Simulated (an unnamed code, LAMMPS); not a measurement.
**Glassy 75SrO-25TiO2 (mol %) (63 atoms): cost and accuracy of settings**

One fixed geometry of glassy 75SrO-25TiO2 (mol %) (63 atoms) is solved on a ladder of settings. A setting counts as converged where the r.m.s. difference of forces stays under 1 % of the r.m.s. force.

Method: Kohn-Sham DFT, PBE, PAW (set soft_2), plane waves, in the unnamed code.

## Step 1: Set-up

The cell holds 63 atoms: 21 Sr, 7 Ti and 35 O. Its edges and angles: a = 9.991 Å, b = 9.991 Å, c = 9.991 Å, α = 90.0°, β = 90.0°, γ = 90.0°. 63 atoms (21 Sr, 7 Ti, 35 O) placed at random at 4.92 g/cm³, melted at 4000 K for 10 ps at fixed volume with the Morse and Coulomb pair potential with partial charges (Pedone, Malavasi, Menziani, Cormack and Segre, J. Phys. Chem. B 110, 11780 (2006)). Quenched from 4000 K to 300 K at 25 K/ps and fixed volume, held 10 ps at zero pressure.

What the set-up can't give: The quench rate of 25 K/ps far exceeds what a furnace or splat quench reaches, so expect more defects and frozen-in strain than in a real sample. The network of bonds at the start is that of the classical potential that made the cell, and needn't be the one that DFT or experiment would give. Only the Γ point is sampled in the main run, in a cell whose shortest periodic width is 10 Å.

## Step 2: How the cell was made

A classical potential makes the cell.

This step: classical MD, Morse and Coulomb pair potential with partial charges (Pedone, Malavasi, Menziani, Cormack and Segre, J. Phys. Chem. B 110, 11780 (2006)) (LAMMPS 22 Jul 2025 - Update 4).

Input file in.lmp:

```
# melt-quench of Sr21Ti7O35
units metal
atom_style charge
boundary p p p
region box block 0 9.7401 0 9.7401 0 9.7401
create_box 3 box
mass 1 87.6200   # Sr
mass 2 47.8670   # Ti
mass 3 15.9990   # O
create_atoms 1 random 21 629582 NULL overlap 1.5 maxtry 2000
create_atoms 2 random 7 629589 NULL overlap 1.5 maxtry 2000
create_atoms 3 random 35 629596 NULL overlap 1.5 maxtry 2000
pair_style hybrid/overlay pedone 5.5 coul/long 8.0
pair_coeff * * coul/long
pair_coeff 1 3 pedone 0.019623 1.886000 3.328330 3   # Sr-O
pair_coeff 2 3 pedone 0.024235 2.254703 2.708943 1   # Ti-O
pair_coeff 3 3 pedone 0.042395 1.379316 3.618701 22   # O-O
set type 1 charge 1.2
set type 2 charge 2.4
set type 3 charge -1.2
kspace_style pppm 1.0e-4
neigh_modify delay 0 every 1 check yes
thermo_style custom step time temp pe press density
thermo_modify norm yes
timestep 0.002
thermo 100
min_style cg
minimize 1e-4 1e-4 200 2000
reset_timestep 0
velocity all create 4000 629583 mom yes dist gaussian
fix lim all nve/limit 0.05
fix lan all langevin 4000 4000 0.2 629584 zero yes
thermo 500
run 1000 post no
# [... 7 lines left out ...]
fix md all nvt temp 4000 300 0.2
run 74000 post no
unfix md
thermo 1666
fix md all npt temp 300 300 0.2 iso 0 0 2
run 5000 post no
unfix md
write_dump all custom glass.dump id type xs ys zs modify sort id
```

Command:

```sh
lmp -in in.lmp -log none -nocite
```

Numbers of over 12 decimals in the logs are rounded to 6 here.

The program printed:

```text
LAMMPS (22 Jul 2025 - Update 4)
Created orthogonal box = (0 0 0) to (9.7401 9.7401 9.7401)
Created 21 atoms
Created 7 atoms
Created 35 atoms
PPPM initialization ...
  G vector (1/distance) = 0.37597014
  grid = 10 10 10
  estimated relative force accuracy = 5.9048133e-05
   Step          Time           Temp          PotEng         Press         Density
         0   0              0              0.46321677     1118157.7      4.9150135
        80   0.16           0             -9.4455544      76135.436      4.9150135
Minimization stats:
  Stopping criterion = energy tolerance
  Energy initial, next-to-last, final =
     0.463216767985642  -9.44464686211942   -9.4455544226194
  Force two-norm initial, final = 258.00664 1.3987202
  Iterations, force evaluations = 80 110
   Step          Time           Temp          PotEng         Press         Density
         0   0              4000          -9.4455544      113190.3       4.9150135
       500   1              2517.6724     -9.1821889      147322.29      4.9150135
      1000   2              2215.8651     -9.1664522      138863.65      4.9150135
   Step          Time           Temp          PotEng         Press         Density
      1000   2              2215.8651     -9.1664522      138863.65      4.9150135
      1666   3.332          4359.817      -8.8961203      190680.49      4.9150135
      2499   4.998          3735.1289     -8.9134981      193494.7       4.9150135
      3332   6.664          3329.9379     -8.9790612      194614.5       4.9150135
      4165   8.33           3727.3113     -8.8125051      176928.32      4.9150135
      4998   9.996          4451.3588     -8.9467928      186604.09      4.9150135
      5831   11.662         3155.5367     -8.9475457      177493.13      4.9150135
[... 1 line left out ...]
   Step          Time           Temp          PotEng         Press         Density
[... 12 lines left out ...]
   Step          Time           Temp          PotEng         Press         Density
[... 1 line left out ...]
     81634   163.268        321.75026     -9.5027304      1929.768       4.5979455
     83300   166.6          327.79989     -9.5075183      13061.789      4.618333
     84966   169.932        355.63838     -9.5077351     -5284.5247      4.541123
     85000   170            333.87648     -9.5043411     -4587.5072      4.5536801
```

## Step 3: Plane-wave single point

The first run fixes the reference, at a cutoff of 420 eV.

Input file input.yaml:

```yaml
crystal:
  lattice:
    - [9.9912, 0.0, 0.0]
    - [0.0, 9.9912, 0.0]
    - [0.0, 0.0, 9.9912]
  atoms:
    - { symbol: Sr, position: [0.61089, 0.09024, 0.26683] }
    - { symbol: Sr, position: [0.86851, 0.80955, 0.70562] }
    - { symbol: Sr, position: [0.99085, 0.12279, 0.77768] }
    - { symbol: Sr, position: [0.98329, 0.23912, 0.47007] }
    - { symbol: Sr, position: [0.89212, 0.33455, 0.20204] }
    - { symbol: Sr, position: [0.55916, 0.76696, 0.54296] }
    - { symbol: Sr, position: [0.75329, 0.97242, 0.9863] }
    - { symbol: Sr, position: [0.90999, 0.42276, 0.90079] }
    - { symbol: Sr, position: [0.34276, 0.56519, 0.66225] }
    - { symbol: Sr, position: [0.78227, 0.65749, 0.28562] }
    - { symbol: Sr, position: [0.62641, 0.09763, 0.60951] }
    - { symbol: Sr, position: [0.21837, 0.48959, 0.02639] }
    - { symbol: Sr, position: [0.32894, 0.21895, 0.00583] }
    - { symbol: Sr, position: [0.06348, 0.03755, 0.12467] }
    - { symbol: Sr, position: [0.30369, 0.27027, 0.37496] }
    - { symbol: Sr, position: [0.32032, 0.25766, 0.718] }
    - { symbol: Sr, position: [0.12121, 0.63373, 0.33656] }
    - { symbol: Sr, position: [0.57096, 0.65026, 0.91513] }
    - { symbol: Sr, position: [0.63806, 0.33922, 0.8542] }
    - { symbol: Sr, position: [0.98211, 0.56661, 0.60761] }
    - { symbol: Sr, position: [0.35322, 0.81823, 0.21503] }
    - { symbol: Ti, position: [0.53287, 0.46377, 0.21979] }
    - { symbol: Ti, position: [0.96996, 0.73344, 0.0185] }
    - { symbol: Ti, position: [0.18992, 0.81204, 0.85269] }
    - { symbol: Ti, position: [0.68922, 0.42249, 0.53529] }
    - { symbol: Ti, position: [0.45232, 0.94673, 0.84621] }
    - { symbol: Ti, position: [0.90105, 0.93413, 0.39536] }
    - { symbol: Ti, position: [0.2519, 0.94347, 0.52095] }
    - { symbol: O, position: [0.87516, 0.46299, 0.42031] }
    - { symbol: O, position: [0.15703, 0.85235, 0.67273] }
    - { symbol: O, position: [0.69475, 0.58714, 0.64298] }
    - { symbol: O, position: [0.13544, 0.26894, 0.1774] }
    - { symbol: O, position: [0.98747, 0.8949, 0.90074] }
    - { symbol: O, position: [0.18514, 0.44832, 0.51962] }
    - { symbol: O, position: [0.51032, 0.12211, 0.87366] }
    - { symbol: O, position: [0.52928, 0.359, 0.61304] }
    - { symbol: O, position: [0.81529, 0.34138, 0.67551] }
    - { symbol: O, position: [0.4093, 0.97033, 0.65225] }
    - { symbol: O, position: [0.68874, 0.27306, 0.43547] }
    - { symbol: O, position: [0.15852, 0.7697, 0.04966] }
    - { symbol: O, position: [0.26822, 0.98715, 0.90809] }
    - { symbol: O, position: [0.9168, 0.75814, 0.46068] }
    - { symbol: O, position: [0.38587, 0.55741, 0.18721] }
    - { symbol: O, position: [0.36413, 0.76764, 0.82379] }
    - { symbol: O, position: [0.63522, 0.89717, 0.76824] }
    - { symbol: O, position: [0.42421, 0.44373, 0.87842] }
    - { symbol: O, position: [0.66296, 0.48261, 0.10286] }
    - { symbol: O, position: [0.47892, 0.29271, 0.20788] }
    - { symbol: O, position: [0.29759, 0.76893, 0.46719] }
    - { symbol: O, position: [0.87138, 0.01942, 0.57027] }
    - { symbol: O, position: [0.69383, 0.89247, 0.3747] }
    - { symbol: O, position: [0.36426, 0.01552, 0.37377] }
    - { symbol: O, position: [0.49962, 0.89422, 0.0252] }
    - { symbol: O, position: [0.81379, 0.68723, 0.93663] }
    - { symbol: O, position: [0.58794, 0.52714, 0.37981] }
    - { symbol: O, position: [0.09328, 0.94667, 0.37635] }
    - { symbol: O, position: [0.81836, 0.20134, 0.9693] }
    - { symbol: O, position: [0.18619, 0.1182, 0.57708] }
    - { symbol: O, position: [0.912, 0.83136, 0.15606] }
    - { symbol: O, position: [0.9872, 0.56614, 0.11525] }
    - { symbol: O, position: [0.87578, 0.08441, 0.28896] }
    - { symbol: O, position: [0.09398, 0.63244, 0.82822] }
    - { symbol: O, position: [0.1313, 0.30988, 0.86157] }
kpoints:
  mp_grid: { grid: [1, 1, 1] }
hamiltonian:
  xc: pbe
scf:
  occupations: { method: fixed }
output:
  forces: true
  stress: true
  populations: true
  dos:
    method: { smearing: { sigma: 0.08 } }
    de: 0.1
    projected: { site_lists: { O: [O], Sr: [Sr], Ti: [Ti] } }
  eigenvalues: true
  bader: true
  write_density: true
  write_potential: true
  volumetric_format: npy
```

Command:

```sh
dft run input.yaml --threads 4 --pin off --max-ram 8192MiB --backend cpu --events-out ev --progress --plain --runs-dir out
```

The program printed:

```text
Engine: dft, aarch64-unknown-linux-gnu
Pseudopotentials: kind: paw
Pseudopotential: Sr, paw, valence charge 10, recommended cutoff 420 eV (normal), Sr.paw
Pseudopotential: Ti, paw, valence charge 12, recommended cutoff 420 eV (normal), Ti.paw
Pseudopotential: O, paw, valence charge 6, recommended cutoff 420 eV (normal), O.paw
Functional definition: PBE
  parameter kappa = 0.804
  parameter beta = 0.066725
  exchange = pbe_x(kappa = kappa, mu = beta*pi^2/3)
  correlation = pbe_c(beta = beta)
Crystal: 63 atoms, lattice volume = 997.362 Å³
Basis set: ecut = 420 eV, 19549 PW (Γ), exchange–correlation on 144×144×144 points (8 copies of the dense FFT grid, shifted against one another)
Bands: 315, of which v1, the nominal top of the filled ones, is band 252 counted from 1 (251 counted from 0)
Symmetry: 1 space group operations
Space group: P1 (ITA 1), of the structure as read, at distance tolerance 1.0e-4 Å
k-points: 1
Non-local potential: Sr, projectors of the file, l = 0: 3, l = 1: 2, l = 2: 2
Non-local potential: Ti, projectors of the file, l = 0: 3, l = 1: 2, l = 2: 3, l = 3: 1
Non-local potential: O, projectors of the file, l = 0: 2, l = 1: 2, l = 2: 1
PAW form: soft (Blöchl's): semilocal exchange-correlation on the pseudo side does not see the compensation charge
PAW one-centre angular grid: Sr, 110 points (default); XC on 64 Gauss nodes
PAW one-centre angular grid: Ti, 590 points (default); XC on 64 Gauss nodes
PAW one-centre angular grid: O, 110 points (default); XC on 64 Gauss nodes
Initial density: superposition of atomic densities (neutral atoms: chi_scale 0, normalization atom), corrected by the library's trained network
Initial wavefunctions: pseudopotential atomic-orbital guess
Functional: x = pbe(κ = 0.804, μ = 0.219515), c = pbe(β = 0.066725)
SCF iter   1: F=—  HF=-111869.994527 eV  |F-HF|=—  |Δ(HF+E_count)|=         —  Δρ=2.54e-3  dr2=7.05e-2  ethr=1.77e-3  ⟨swp⟩=5.0  Hψ=1285  notcnv=0  defer=60
preconditioner: auto → Resta (q_TF=auto, 2.435 Å⁻¹)  ε∞=4.2  [insulator: Δε(μ)=2.814 eV  Ē_g=13.243 eV  n_scr=250 (ndim 8)  ℏωp=23.7 eV  f_vac=0.029  ε∞_Penn≈4.2]
SCF iter   2: F=—  HF=-111869.989113 eV  |F-HF|=—  |Δ(HF+E_count)|=   5.41e-3  Δρ=1.49e-3  dr2=1.62e-2  ethr=1.40e-5  ⟨swp⟩=3.0  Hψ=481  notcnv=0  defer=61
SCF iter   3: F=—  HF=-111869.990479 eV  |F-HF|=—  |Δ(HF+E_count)|=   1.37e-3  Δρ=6.77e-4  dr2=5.47e-3  ethr=3.21e-6  ⟨swp⟩=2.0  Hψ=462  notcnv=0  defer=61
SCF iter   4: F=—  HF=-111869.991771 eV  |F-HF|=—  |Δ(HF+E_count)|=   1.29e-3  Δρ=2.70e-4  dr2=8.72e-4  ethr=1.09e-6  ⟨swp⟩=3.0  Hψ=379  notcnv=0  defer=61
SCF iter   5: F=—  HF=-111869.991743 eV  |F-HF|=—  |Δ(HF+E_count)|=   2.84e-5  Δρ=1.30e-4  dr2=1.68e-4  ethr=1.73e-7  ⟨swp⟩=2.0  Hψ=376  notcnv=0  defer=61
SCF iter   6: F=—  HF=-111869.991795 eV  |F-HF|=—  |Δ(HF+E_count)|=   5.24e-5  Δρ=5.67e-5  dr2=3.71e-5  ethr=3.33e-8  ⟨swp⟩=2.0  Hψ=365  notcnv=0  defer=58
SCF iter   7: F=—  HF=-111869.994030 eV  |F-HF|=—  |Δ(HF+E_count)|=   2.23e-3  Δρ=3.24e-5  dr2=1.17e-5  ethr=7.37e-9  ⟨swp⟩=2.0  Hψ=531  notcnv=0  defer=56
SCF iter   8: F=—  HF=-111869.994032 eV  |F-HF|=—  |Δ(HF+E_count)|=   2.02e-6  Δρ=1.21e-5  dr2=1.84e-6  ethr=2.33e-9  ⟨swp⟩=2.0  Hψ=478  notcnv=0  defer=56
SCF iter   9: F=—  HF=-111869.994033 eV  |F-HF|=—  |Δ(HF+E_count)|=   1.28e-6  Δρ=6.82e-6  dr2=6.19e-7  ethr=3.66e-10  ⟨swp⟩=2.0  Hψ=478  notcnv=0  defer=56
SCF iter  10: F=—  HF=-111869.994034 eV  |F-HF|=—  |Δ(HF+E_count)|=   3.04e-7  Δρ=3.79e-6  dr2=1.72e-7  ethr=1.23e-10  ⟨swp⟩=2.0  Hψ=477  notcnv=0  defer=56
SCF iter  11: F=-111869.994034 eV  HF=-111869.994034 eV  |F-HF|=1.12e-8  |Δ(HF+E_count)|=   4.08e-8  Δρ=1.45e-6  dr2=2.51e-8  ethr=1.98e-11  ⟨swp⟩=23.0  Hψ=3035  notcnv=0
SCF 1 converged in 11 iterations: F = -111869.994034 eV  dr2 = 2.51e-8
  greatest PAW one-centre occupation: 0.999 electrons in one spin orbital (limit 2), on the Ti atom at site 25 (counted from 0), in its partial waves of l = 0
SCF converged after 11 iterations
Free energy (F): -111869.994034 eV
Harris-Foulkes:  -111869.994034 eV  (|F-HF|=1.12e-8)
Internal energy: -111869.994034 eV  (E = F + TS)
E sigma→0 (E₀):  -111869.994034 eV
Fermi energy:    8.050012 eV
--- Per-component energies (eV) ---
  E_band       = -2992.999635
  E_kinetic    = 13216.122890
  E_local      = -35386.414706  (includes V_loc(G=0)·N_el)
  E_nonlocal   = 5936.703218
  E_hartree    = 12056.817027
  E_xc         = -6949.846816
  E_vxc        = -7611.072726  (∫ρ·V_xc dr)
  E_paw        = -69427.638740  (= ΣΔE_a)
  E_vpaw       = -3262.054524  (= ΣTr[D̂ρ^β])
  E_aug_tail   = 0.085608  (compensation charges beyond the density's cutoff)
  E_ewald      = -31315.822515
  E_smearing   = -0.000000  (= −TS)
  E_closure    = 0.000000  (closes the sum)
  Σ components = -111869.994034   (vs F -111869.994034, Δ=0.00e0)
--- Forces (eV/Å), atoms counted from 1 ---
  atom   1  Sr     0.09231630     0.13479184     0.63911720
  atom   2  Sr    -0.57319348     0.46116243     0.16211599
  atom   3  Sr     0.91107201    -0.38162451    -0.30567331
  atom   4  Sr    -0.48584619    -0.58616623     0.92963264
  atom   5  Sr    -0.63750766     0.20122420    -0.14396369
  atom   6  Sr    -0.05460084     0.81243436    -0.42588762
  atom   7  Sr    -0.87870298    -0.74497809    -0.09489383
  atom   8  Sr     1.58329012     1.01102269    -0.24528296
  atom   9  Sr    -0.62630672     0.22708730    -0.11604238
  atom  10  Sr    -0.04740036    -0.00091785    -0.19764814
  atom  11  Sr     0.29936252     0.12528757    -0.12308198
  atom  12  Sr    -0.67121658     1.32757579    -0.81860746
  atom  13  Sr     0.36996237    -0.90361879     1.03541479
  atom  14  Sr     0.01243714    -0.90293702     0.64983511
[...]
atom  62  O     -0.18945030    -0.04166224     0.21350094
  atom  63  O     -0.17982094    -0.28385204     0.22957405
  max |Σ_I F_I| component: 1.15e-5 eV/Å
--- Stress (GPa, compression-positive) ---
       -1.071553       1.031895      -0.262384
        1.031895       0.360560      -0.999786
       -0.262384      -0.999786      -0.644846
  P = ⅓ Tr σ = -0.4519 GPa (-4.519 kbar)
--- Band table (eV) ---
  k-point 0: bands = ["-48.1958", "-48.1369", "-48.1181", "-48.0365", [... 299 levels ...], "13.5951", "13.6164", "13.6568", "13.6956", "13.7484", "13.7656", "13.8526", "13.8936", "13.9486", "14.0086", "14.0281", "14.1067"]
--- Löwdin populations: 63 sites ---
  site symbol       q [e]
     0     Sr      8.3131
     1     Sr      8.2992
     2     Sr      8.3169
[...]
62      O      7.3357
  spilling = 0.013997 (of n_electrons = 504.000000)
--- Bader charges: 63 sites ---
  site symbol  charge [e]  shift [e]
     0     Sr      1.5419     0.0001
     1     Sr      1.5150     0.0001
     2     Sr      1.5247     0.0001
[...]
62      O     -1.4577     0.0002
  estimated error of the sums over rays = 5.6e-4 e
```

Elapsed: 2 min, on 4 threads of Arm Neoverse V2, shared host; peak memory 1.2 GiB; 7.7 min of CPU time.

In the SCF lines HF is the Harris–Foulkes energy and dr2 the Hartree energy of the density residual, in eV; the loop may stop once dr2 is under the threshold and the program's other checks hold. Hψ counts applications of the Hamiltonian.

The run gave:

```yaml
free_energy: -111869.9940 eV
free_energy_per_atom: -1775.7142 eV/atom
scf_cycles: 11
pressure: -0.4519 GPa
r_m_s_force_component: 0.7609 eV/Å
longest_force: 2.644 eV/Å
fermi_energy: 8.05 eV
spacing_of_highest_filled_and_lowest_empty_level: 2.803 eV
spilling_of_the_projection: 0.014
```

The r.m.s. force component of 0.76 eV/Å and the pressure of -0.45 GPa set the scale for the differences below.

## Step 4: Functional revPBE

This functional strengthens the gradient correction of exchange, which tends to weaken binding against PBE.

This step: Kohn-Sham DFT, revPBE, PAW (set soft_2), plane waves (unnamed code).

input.yaml, the sections that differ from step 3:

```yaml
hamiltonian:
  xc: revpbe
output:
  forces: true
  stress: true
  populations: true
  dos:
    method: { smearing: { sigma: 0.1 } }
    de: 0.1
    projected: { site_lists: { O: [O], Sr: [Sr], Ti: [Ti] } }
  eigenvalues: true
# crystal, kpoints, scf: as in step 3
```

The program printed:

```text
[...]
Crystal: 63 atoms, lattice volume = 997.362 Å³
Basis set: ecut = 420 eV, 19549 PW (Γ), exchange–correlation on 144×144×144 points (8 copies of the dense FFT grid, shifted against one another)
Bands: 315, of which v1, the nominal top of the filled ones, is band 252 counted from 1 (251 counted from 0)
Symmetry: 1 space group operations
[...]
k-points: 1
[...]
SCF iter   1: F=—  HF=-112035.772883 eV  |F-HF|=—  |Δ(HF+E_count)|=         —  Δρ=4.58e-3  dr2=2.48e-1  ethr=1.77e-3  ⟨swp⟩=6.0  Hψ=1286  notcnv=0  defer=59
[...]
SCF iter  11: F=—  HF=-112035.747254 eV  |F-HF|=—  |Δ(HF+E_count)|=   4.94e-7  Δρ=3.33e-6  dr2=1.41e-7  ethr=2.88e-10  ⟨swp⟩=2.0  Hψ=414  notcnv=0  defer=56
SCF iter  12: F=-112035.747254 eV  HF=-112035.747254 eV  |F-HF|=2.31e-8  |Δ(HF+E_count)|=   1.32e-7  Δρ=2.11e-6  dr2=4.96e-8  ethr=1.98e-11  ⟨swp⟩=18.0  Hψ=1994  notcnv=0
SCF 1 converged in 12 iterations: F = -112035.747254 eV  dr2 = 4.96e-8
[...]
SCF converged after 12 iterations
Free energy (F): -112035.747254 eV
[...]
Internal energy: -112035.747254 eV  (E = F + TS)
E sigma→0 (E₀):  -112035.747254 eV
Fermi energy:    8.189311 eV
[...]
Σ components = -112035.747254   (vs F -112035.747254, Δ=0.00e0)
--- Forces (eV/Å), atoms counted from 1 ---
  atom   1  Sr     0.08074000     0.12163269     0.60757106
  atom   2  Sr    -0.58535176     0.46762849     0.16594080
  atom   3  Sr     0.91713601    -0.38095714    -0.30143805
  atom   4  Sr    -0.45840917    -0.58133305     0.94337662
[...]
atom  63  O     -0.19182079    -0.28153491     0.21432257
  max |Σ_I F_I| component: 5.26e-5 eV/Å
--- Stress (GPa, compression-positive) ---
        1.344743       1.049623      -0.270556
        1.049623       2.822670      -0.984513
       -0.270556      -0.984513       1.741444
  P = ⅓ Tr σ = 1.9696 GPa (19.696 kbar)
--- Band table (eV) ---
[...]
--- Löwdin populations: 63 sites ---
  site symbol       q [e]
     0     Sr      8.3048
     1     Sr      8.2941
     2     Sr      8.3103
[...]
62      O      7.3451
  spilling = 0.013814 (of n_electrons = 504.000000)
```

Run time: 26 s. Hardware: 4 threads; peak memory 1.2 GiB.

Forces differ from the reference by 37 meV/Å r.m.s., 4.8 % of their size; the pressure by +2.4 GPa and the gap by +0.11 eV.

[end of part 1 of 3]

[Logs are printed without paths, hosts, clocks, repeated set-up lines and the standing remarks that a program may print on its own settings, such as how far it seeks lower states.]

[Hosts, paths, dates, database ids (printed as entryN), source tags and the programs' standing remarks are cut or masked in the printed files.]
